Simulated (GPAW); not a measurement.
# Cost against accuracy in the optics of GaP

Settings are changed, step by step, from a base run on GaP.

Method: DFT, RPBE, plane-wave PAW (GPAW data sets), scalar-relativistic, RPA, optical limit, in GPAW 26.7.0.

**1. The structure**

The structure is cubic, space group F-43m (No. 216). The conventional cell has a = 5.451 Å, b = 5.451 Å, c = 5.451 Å, α = 90.00°, β = 90.00°, γ = 90.00°. Nearest to Ga lie 4 P at 2.36 Å. P has 4 Ga at 2.36 Å nearest. Farther neighbours are not listed.

**2. Ground state**

The self-consistent density comes first; it also tells whether there is a gap, which decides the occupations and the need for a Drude term.

This step: DFT, RPBE, plane-wave PAW (GPAW data sets), scalar-relativistic, ground state (GPAW 26.7.0).

gs.py

```python
from ase import Atoms
from ase.dft.bandgap import bandgap
from gpaw import GPAW, PW, FermiDirac

atoms = Atoms(['Ga', 'P'],
              cell=[[0.00000000, 2.72525000, 2.72525000],
                    [2.72525000, 0.00000000, 2.72525000],
                    [2.72525000, 2.72525000, 0.00000000]],
              scaled_positions=[[0.00000000, 0.00000000, 0.00000000],
                                [0.75000000, 0.75000000, 0.75000000]],
              pbc=[True, True, True])
atoms.calc = GPAW(mode=PW(500), xc='RPBE', kpts={'size': (7, 7, 7), 'gamma': True},
                  occupations=FermiDirac(0.05), maxiter=150, txt='gs.txt')
print('energy (eV)', atoms.get_potential_energy())
print('Fermi level (eV)', atoms.calc.get_fermi_level())
print('valence electrons', atoms.calc.get_number_of_electrons())
print('gap (eV)', bandgap(atoms.calc, output=None)[0])
print('direct gap (eV)', bandgap(atoms.calc, direct=True, output=None)[0])
atoms.calc.write('gs.gpw')
```

Started as:

```bash
> OMP_NUM_THREADS=1 python gs.py
```

Numbers of over 12 decimals in the logs are rounded to 6 here.

The log of the run:

```text
__  _  _
 | _ |_)|_||  |
 |__||  | ||/\| - 26.7.0

Versions:
  Python: 3.12.14
  ASE:    3.29.0
  Numpy:  2.5.5
  Scipy:  1.18.1
  Libxc:  7.0.0

Input parameters:
  mode=PW(ecut=500.0),
  kpts=MonkhorstPack(size=(7, 7, 7), gamma=True),
  maxiter=150,
  occupations=Occupations(name='fermi-dirac', width=0.05, fixmagmom=False),
  xc=XC(name='RPBE')

Diagonalizing LCAO Hamiltonian
Converting LCAO to pw mode

[...]
|          6 |         9.018 |     0.000 |
|          7 |         9.018 |     0.000 |

Gap: 1.708 eV
Transition (v -> c):
  (s=0, k=0, n=3, [0.00, 0.00, 0.00]) -> (s=0, k=16, n=4, [0.43, 0.43, 0.00])
Direct/indirect transitions are different
Direct gap: 2.019 eV
Transition at: (s=0, k=0, n=3, [0.00, 0.00, 0.00])

--- standard output ---
energy (eV) -8.340785
Fermi level (eV) 5.885636
valence electrons 8.0
gap (eV) 1.708007
direct gap (eV) 2.019378
[key lines of the parts left out:]
Converged in 8 steps
Free energy:      -8.340785
dipole moment: (-10.782113, -10.782113, -10.782113)  # |e|*Ang
```

Wall time 3.1 s (1 thread of Arm Neoverse V2, shared host); peak memory 0.13 GiB.

Read-outs, printed or worked out from the files:

* energy: -8.341 eV
* Fermi energy: 5.886 eV
* gap on the k-mesh: 1.708 eV
* direct gap on the mesh: 2.019 eV
* electrons: 8

There is a gap, 1.71 eV on this mesh (points off the mesh can give less), so no carriers' term is needed.

**3. Bands for the response**

At the fixed density, many empty bands are solved on the mesh of the response, since the spectrum sums over them.

This step: DFT, RPBE, plane-wave PAW (GPAW data sets), scalar-relativistic, bands at fixed density (GPAW 26.7.0).

nscf.py

```python
from ase.dft.bandgap import bandgap
from gpaw import GPAW, FermiDirac

calc = GPAW('gs.gpw').fixed_density(kpts={'size': (16, 16, 16), 'gamma': True}, nbands=22, convergence={'bands': 16},
                                    occupations=FermiDirac(0.001), txt='nscf.txt')
print('gap (eV)', bandgap(calc, output=None)[0])
print('direct gap (eV)', bandgap(calc, direct=True, output=None)[0])
calc.write('full.gpw', mode='all')
```

Started as:

```bash
> OMP_NUM_THREADS=1 python nscf.py
```

The log of the run:

```text
Diagonalizing LCAO Hamiltonian
Converting LCAO to pw mode
convergence criteria:
- Maximum integral of absolute [eigenst]ate change: 4e-08 eV^2 / valence electron
maximum number of iterations: 150

SCF iterations
|iter     |      energy | eigst |  dens |
|iter:   1||             | +2.74 |       |
|iter:   2||             | +1.12 |       |
|iter:   3||             | -1.20 |       |
|iter:   4||             | -2.90 |       |
|iter:   5||             | -4.61 |       |
|iter:   6||             | -6.13 |       |
|iter:   7||             | -7.37 |       |
|iter:   8||             | -8.34c|       |
SCF steps: 8
  __  _  _
 | _ |_)|_||  |
 |__||  | ||/\| - 26.7.0

Versions:
  Python: 3.12.14
  ASE:    3.29.0
  Numpy:  2.5.5
  Scipy:  1.18.1
  Libxc:  7.0.0

Input parameters:
  mode=PW(ecut=500.0),
  convergence={'bands': 16},
  gpts=array([20, 20, 20]),
  kpts=MonkhorstPack(size=(16, 16, 16), gamma=True),
  maxiter=150,
  nbands=22,
  occupations=Occupations(name='fermi-dirac', width=0.001, fixmagmom=False),
  parallel={},
  xc=XC(name='RPBE')

--- standard output ---
gap (eV) 1.710359
direct gap (eV) 2.019378
```

The job ended after 31 s (1 thread; peak memory 0.22 GiB).

This step gave:

| Quantity | Value |
| --- | --- |
| gap on the k-mesh | 1.710 eV |

**4. Dielectric function, RPA**

Local fields let the induced charge screen the field inside the cell, which as a rule lowers ε, most along directions where the density is uneven.

This step: DFT, RPBE, plane-wave PAW (GPAW data sets), scalar-relativistic, RPA, optical limit (GPAW 26.7.0).

df.py

```python
from gpaw.response.df import DielectricFunction

df = DielectricFunction('full.gpw', frequencies={'type': 'nonlinear', 'domega0': 0.03, 'omega2': 8},
                        ecut=50,
                        eta=0.1,
                        nbands=16,
                        txt='df.txt')
for direction in ['x']:
    df.get_dielectric_function(xc='RPA', direction=direction, filename=f'df_{direction}.csv')
```

Started as:

```bash
> OMP_NUM_THREADS=1 python df.py
```

The log of the run:

```text
Using integrator: PointIntegrator
NonLinearFrequencyDescriptor(from 0.000 to 36.247 eV, 421 points)
Nonperiodic BCs:  [False False False]
Using integrator: PointIntegrator
NonLinearFrequencyDescriptor(from 0.000 to 36.247 eV, 421 points)
Nonperiodic BCs:  [False False False]

Calculating chi0 body with:
    Ground state adapter containing:
    Number of spins: 1
    Number of kpoints: 4096
    Number of irreducible kpoints: 145
    Number of completely occupied states: 4
    Number of partially occupied states: 4

    Linear response parametrization:
    q_c: [0.0, 0.0, 0.0]
[...]
Calculating chi0 optical extensions with:
    Ground state adapter containing:
    Number of spins: 1
    Number of kpoints: 4096
    Number of irreducible kpoints: 145
    Number of completely occupied states: 4
    Number of partially occupied states: 4

    Linear response parametrization:
    Number of frequency points: 421
    Planewave cutoff: 50.0
    Number of bands: 16
    Number of planewaves: 27
    Broadening (eta): 0.1
Integrating chi0 head and wings.

Symmetries of q_c:
    Direct symmetries (Uq -> q): 24
    Indirect symmetries (TUq -> q): 24
In total 48 allowed symmetries.

145 groups of equivalent kpoints. 96.4599609375% reduction.

Integral kind: spectral function wings
```

Run time: 4.7 s. Hardware: 1 thread; peak memory 0.22 GiB.

Numbers from this step:

* electronic dielectric constant ε∞, mean over x, y and z (by symmetry where fewer were run): 9.227
* main peak of Im epsilon, first axis: 4.566 eV

The Im ε, E ∥ x has structure finer than the step of the table below, so its rows give means over 0.5 eV, whole bins alone (the curve runs from 0 to 19.1 eV). Peaks (eV: height): 4.56: 26.9, 4.98: 21.7, 5.97: 11.1.

Values under the direct gap are tails of Lorentzian lines. Im ε, E ∥ x against photon energy; means over each step:

| photon energy (eV) | Im ε, E ∥ x |
| --- | --- |
| 0.5 | 0.0483 |
| 1.0 | 0.110 |
| 1.5 | 0.221 |
| 2.0 | 0.646 |
| 2.5 | 2.19 |
| 3.0 | 8.14 |
| 3.5 | 11.0 |
| 4.0 | 12.3 |
| 4.5 | 20.3 |
| 5.0 | 16.7 |
| 5.5 | 8.53 |
| 6.0 | 10.1 |
| 6.5 | 6.45 |
| 7.0 | 4.47 |
| 7.5 | 3.98 |
| 8.0 | 2.53 |
| 8.5 | 2.43 |
| 9.0 | 2.28 |
| 9.5 | 1.85 |
| 10.0 | 1.73 |
| 10.5 | 1.43 |
| 11.0 | 1.22 |
| 11.5 | 1.03 |
| 12.0 | 0.849 |
| 12.5 | 0.718 |
| 13.0 | 0.631 |
| 13.5 | 0.526 |
| 14.0 | 0.505 |
| 14.5 | 0.450 |
| 15.0 | 0.397 |
| 15.5 | 0.364 |
| 16.0 | 0.323 |
| 16.5 | 0.309 |
| 17.0 | 0.327 |
| 17.5 | 0.336 |
| 18.0 | 0.302 |
| 18.5 | 0.285 |

**5. Long-range kernel, α = 0.5 with scissors of 1.5 eV**

The long-range kernel −α/q² adds an attraction of electron and hole with one typed parameter; it suits continuum excitons, not bound series.

This step: DFT, RPBE, plane-wave PAW (GPAW data sets), scalar-relativistic, linear-response TDDFT with the long-range kernel, α = 0.5, optical limit (GPAW 26.7.0).

Changes to df.py since step 4:

```diff
@@ -6,4 +6,5 @@
                         nbands=16,
+                        eshift=1.5,
                         txt='df.txt')
 for direction in ['x']:
-    df.get_dielectric_function(xc='RPA', direction=direction, filename=f'df_{direction}.csv')
+    df.get_dielectric_function(xc='LR0.5', direction=direction, filename=f'df_{direction}.csv')
```

Started as:

```bash
> OMP_NUM_THREADS=1 python df.py
```

The log of the run:

```text
Using integrator: PointIntegrator
NonLinearFrequencyDescriptor(from 0.000 to 36.247 eV, 421 points)
Nonperiodic BCs:  [False False False]
Using integrator: PointIntegrator
NonLinearFrequencyDescriptor(from 0.000 to 36.247 eV, 421 points)
Nonperiodic BCs:  [False False False]

Calculating chi0 body with:
    Ground state adapter containing:
    Number of spins: 1
    Number of kpoints: 4096
    Number of irreducible kpoints: 145
    Number of completely occupied states: 4
    Number of partially occupied states: 4

    Linear response parametrization:
    q_c: [0.0, 0.0, 0.0]
[...]
Calculating chi0 optical extensions with:
    Ground state adapter containing:
    Number of spins: 1
    Number of kpoints: 4096
    Number of irreducible kpoints: 145
    Number of completely occupied states: 4
    Number of partially occupied states: 4

    Linear response parametrization:
    Number of frequency points: 421
    Planewave cutoff: 50.0
    Number of bands: 16
    Number of planewaves: 27
    Broadening (eta): 0.1
Integrating chi0 head and wings.

Symmetries of q_c:
    Direct symmetries (Uq -> q): 24
    Indirect symmetries (TUq -> q): 24
In total 48 allowed symmetries.

145 groups of equivalent kpoints. 96.4599609375% reduction.

Integral kind: spectral function wings
```

Run time: 4.7 s. Hardware: 1 thread; peak memory 0.22 GiB.

Numbers from this step:

```
electronic dielectric constant ε∞, mean over x, y and z (by symmetry where fewer were run) : 9.324
main peak of Im epsilon, first axis                                                        : 4.387 eV
```

The Im ε has structure finer than the step of the table below, so its rows give means over 1 eV, whole bins alone (the curve runs from 0 to 19.1 eV). Peaks (eV: height): base run 4.6: 26.9, 5.0: 21.7, 6.0: 11.1; long-range kernel, α = 0.5 with scissors of 1.5 eV 4.4: 32.9, 5.9: 23.3.

The runs together. The Im ε by photon energy; means over each step:

| photon energy (eV) | base run | long-range kernel, α = 0.5 with scissors of 1.5 eV |
| --- | --- | --- |
| 1 | 0.116 | 0.0692 |
| 2 | 0.808 | 0.190 |
| 3 | 7.36 | 0.728 |
| 4 | 13.4 | 12.7 |
| 5 | 16.3 | 21.6 |
| 6 | 9.04 | 16.6 |
| 7 | 4.61 | 6.34 |
| 8 | 2.77 | 4.18 |
| 9 | 2.26 | 2.72 |
| 10 | 1.68 | 1.84 |
| 11 | 1.20 | 1.55 |
| 12 | 0.864 | 1.24 |
| 13 | 0.615 | 0.871 |
| 14 | 0.500 | 0.641 |
| 15 | 0.405 | 0.491 |
| 16 | 0.322 | 0.418 |
| 17 | 0.327 | 0.341 |
| 18 | 0.305 | 0.303 |

ε∞ goes from 9.23 to 9.32 and the main peak goes from 4.57 to 4.39 eV, at about the same cost with the bands' step included (this step alone took 4.7 s, against 4.7 s). Kernel and scissors change together here, so their effects are mixed.

**6. Local-field cutoff, 15 eV**

The size of the dielectric matrix is changed.

This step: DFT, RPBE, plane-wave PAW (GPAW data sets), scalar-relativistic, RPA, optical limit (GPAW 26.7.0).

df.py

```python
from gpaw.response.df import DielectricFunction

df = DielectricFunction('full.gpw', frequencies={'type': 'nonlinear', 'domega0': 0.03, 'omega2': 8},
                        ecut=15,
                        eta=0.1,
                        nbands=16,
                        txt='df.txt')
for direction in ['x']:
    df.get_dielectric_function(xc='RPA', direction=direction, filename=f'df_{direction}.csv')
```

Started as:

```bash
> OMP_NUM_THREADS=1 python df.py
```

The log of the run:

```text
Using integrator: PointIntegrator
NonLinearFrequencyDescriptor(from 0.000 to 36.247 eV, 421 points)
Nonperiodic BCs:  [False False False]
Using integrator: PointIntegrator
NonLinearFrequencyDescriptor(from 0.000 to 36.247 eV, 421 points)
Nonperiodic BCs:  [False False False]

Calculating chi0 body with:
    Ground state adapter containing:
    Number of spins: 1
    Number of kpoints: 4096
    Number of irreducible kpoints: 145
    Number of completely occupied states: 4
    Number of partially occupied states: 4

    Linear response parametrization:
    q_c: [0.0, 0.0, 0.0]
[...]
Calculating chi0 optical extensions with:
    Ground state adapter containing:
    Number of spins: 1
    Number of kpoints: 4096
    Number of irreducible kpoints: 145
    Number of completely occupied states: 4
    Number of partially occupied states: 4

    Linear response parametrization:
    Number of frequency points: 421
    Planewave cutoff: 15.0
    Number of bands: 16
    Number of planewaves: 1
    Broadening (eta): 0.1
Integrating chi0 head and wings.

Symmetries of q_c:
    Direct symmetries (Uq -> q): 24
    Indirect symmetries (TUq -> q): 24
In total 48 allowed symmetries.

145 groups of equivalent kpoints. 96.4599609375% reduction.

Integral kind: spectral function wings
```

Wall time 4.6 s (1 thread); peak memory 0.2 GiB.

Numbers from this step:

| Quantity | Value |
| --- | --- |
| electronic dielectric constant ε∞, mean over x, y and z (by symmetry where fewer were run) | 10.17 |
| main peak of Im epsilon, first axis | 4.540 eV |

The local-field cutoff is low, so local fields may not be converged.

The Im ε has structure finer than the step of the table below, so its rows give means over 0.5 eV, whole bins alone (the curve runs from 0 to 19.1 eV). Peaks (eV: height): base run 4.56: 26.9, 4.98: 21.7, 5.97: 11.1; local-field cutoff, 15 eV 4.56: 32.3, 4.93: 24.7, 5.87: 13.5.

The runs together. Table of Im ε by photon energy; means over each step:

| photon energy (eV) | base run | local-field cutoff, 15 eV |
| --- | --- | --- |
| 0.5 | 0.0483 | 0.0538 |
| 1.0 | 0.110 | 0.122 |
| 1.5 | 0.221 | 0.242 |
| 2.0 | 0.646 | 0.678 |
| 2.5 | 2.19 | 2.29 |
| 3.0 | 8.14 | 8.60 |
| 3.5 | 11.0 | 11.8 |
| 4.0 | 12.3 | 14.9 |
| 4.5 | 20.3 | 25.0 |
| 5.0 | 16.7 | 18.4 |
| 5.5 | 8.53 | 10.2 |
| 6.0 | 10.1 | 11.9 |
| 6.5 | 6.45 | 6.50 |
| 7.0 | 4.47 | 4.88 |
| 7.5 | 3.98 | 3.95 |
| 8.0 | 2.53 | 2.60 |
| 8.5 | 2.43 | 2.78 |
| 9.0 | 2.28 | 2.33 |
| 9.5 | 1.85 | 1.71 |
| 10.0 | 1.73 | 1.65 |
| 10.5 | 1.43 | 1.19 |
| 11.0 | 1.22 | 0.989 |
| 11.5 | 1.03 | 0.830 |
| 12.0 | 0.849 | 0.671 |
| 12.5 | 0.718 | 0.569 |
| 13.0 | 0.631 | 0.491 |
| 13.5 | 0.526 | 0.419 |
| 14.0 | 0.505 | 0.379 |
| 14.5 | 0.450 | 0.314 |
| 15.0 | 0.397 | 0.268 |
| 15.5 | 0.364 | 0.244 |
| 16.0 | 0.323 | 0.225 |
| 16.5 | 0.309 | 0.210 |
| 17.0 | 0.327 | 0.176 |
| 17.5 | 0.336 | 0.159 |
| 18.0 | 0.302 | 0.132 |
| 18.5 | 0.285 | 0.108 |

ε∞ goes from 9.23 to 10.2 and the main peak goes from 4.57 to 4.54 eV, at about the same cost with the bands' step included (this step alone took 4.6 s, against 4.7 s).

**7. One more variant**

In this try the input is made faulty on purpose, to show what that does.

Changes to df.py since step 6:

```diff
@@ -3,3 +3,3 @@
 df = DielectricFunction('full.gpw', frequencies={'type': 'nonlinear', 'domega0': 0.03, 'omega2': 8},
-                        ecut=15,
+                        ecut=1,
                         eta=0.1,
```

Started as:

```bash
> OMP_NUM_THREADS=1 python df.py
```

The log of the run:

```text
Using integrator: PointIntegrator
NonLinearFrequencyDescriptor(from 0.000 to 36.247 eV, 421 points)
Nonperiodic BCs:  [False False False]
Using integrator: PointIntegrator
NonLinearFrequencyDescriptor(from 0.000 to 36.247 eV, 421 points)
Nonperiodic BCs:  [False False False]

Calculating chi0 body with:
    Ground state adapter containing:
    Number of spins: 1
    Number of kpoints: 4096
    Number of irreducible kpoints: 145
    Number of completely occupied states: 4
    Number of partially occupied states: 4

    Linear response parametrization:
    q_c: [0.0, 0.0, 0.0]
    Number of frequency points: 421
    Planewave cutoff: 1.0
    Number of bands: 16
    Number of planewaves: 1
    Broadening (eta): 0.1

Integrating chi0 body.

Symmetries of q_c:
    Direct symmetries (Uq -> q): 24
    Indirect symmetries (TUq -> q): 24
In total 48 allowed symmetries.

145 groups of equivalent kpoints. 96.4599609375% reduction.

Integral kind: spectral function

Calculating chi0 optical extensions with:
    Ground state adapter containing:
    Number of spins: 1
    Number of kpoints: 4096
    Number of irreducible kpoints: 145
    Number of completely occupied states: 4
    Number of partially occupied states: 4

    Linear response parametrization:
    Number of frequency points: 421
    Planewave cutoff: 1.0
    Number of bands: 16
    Number of planewaves: 1
    Broadening (eta): 0.1
Integrating chi0 head and wings.

Symmetries of q_c:
    Direct symmetries (Uq -> q): 24
    Indirect symmetries (TUq -> q): 24
In total 48 allowed symmetries.

145 groups of equivalent kpoints. 96.4599609375% reduction.

Integral kind: spectral function wings
```

Elapsed: 4.6 s, on 1 thread; peak memory 0.2 GiB.

The run finished. A setting was moved off its sound value on purpose, so it serves as a test and not as the result.

The fault put into the input: a local-field cutoff so low that hardly any G vector is left.

The base run's input doesn't have this fault.

ε∞ goes from 9.23 to 10.2 and the main peak goes from 4.57 to 4.54 eV, at about the same cost with the bands' step included (this step alone took 4.6 s, against 4.7 s).

The Im ε has structure finer than the step of the table below, so its rows give means over 0.5 eV, whole bins alone (the curve runs from 0 to 19.1 eV). Peaks (eV: height): sound run 4.56: 26.9, 4.98: 21.7, 5.97: 11.1; this run 4.56: 32.3, 4.93: 24.7, 5.87: 13.5.

The runs together. Table of Im ε by photon energy; means over each step:

| photon energy (eV) | sound run | this run |
| --- | --- | --- |
| 0.5 | 0.0483 | 0.0538 |
| 1.0 | 0.110 | 0.122 |
| 1.5 | 0.221 | 0.242 |
| 2.0 | 0.646 | 0.678 |
| 2.5 | 2.19 | 2.29 |
| 3.0 | 8.14 | 8.60 |
| 3.5 | 11.0 | 11.8 |
| 4.0 | 12.3 | 14.9 |
| 4.5 | 20.3 | 25.0 |
| 5.0 | 16.7 | 18.4 |
| 5.5 | 8.53 | 10.2 |
| 6.0 | 10.1 | 11.9 |
| 6.5 | 6.45 | 6.50 |
| 7.0 | 4.47 | 4.88 |
| 7.5 | 3.98 | 3.95 |
| 8.0 | 2.53 | 2.60 |
| 8.5 | 2.43 | 2.78 |
| 9.0 | 2.28 | 2.33 |
| 9.5 | 1.85 | 1.71 |
| 10.0 | 1.73 | 1.65 |
| 10.5 | 1.43 | 1.19 |
| 11.0 | 1.22 | 0.989 |
| 11.5 | 1.03 | 0.830 |
| 12.0 | 0.849 | 0.671 |
| 12.5 | 0.718 | 0.569 |
| 13.0 | 0.631 | 0.491 |
| 13.5 | 0.526 | 0.419 |
| 14.0 | 0.505 | 0.379 |
| 14.5 | 0.450 | 0.314 |
| 15.0 | 0.397 | 0.268 |
| 15.5 | 0.364 | 0.244 |
| 16.0 | 0.323 | 0.225 |
| 16.5 | 0.309 | 0.210 |
| 17.0 | 0.327 | 0.176 |
| 17.5 | 0.336 | 0.159 |
| 18.0 | 0.302 | 0.132 |
| 18.5 | 0.285 | 0.108 |

(Part 1 of 2 ends here.)

[Machine, clock and banner lines and Python warnings are left out of the logs.]

[Logs are printed without paths, hosts, clocks, repeated set-up lines and the standing remarks that a program may print on its own settings, such as how far it seeks lower states.]

[Hosts, paths, dates, database ids (printed as entryN), source tags and the programs' standing remarks are cut or masked in the printed files.]
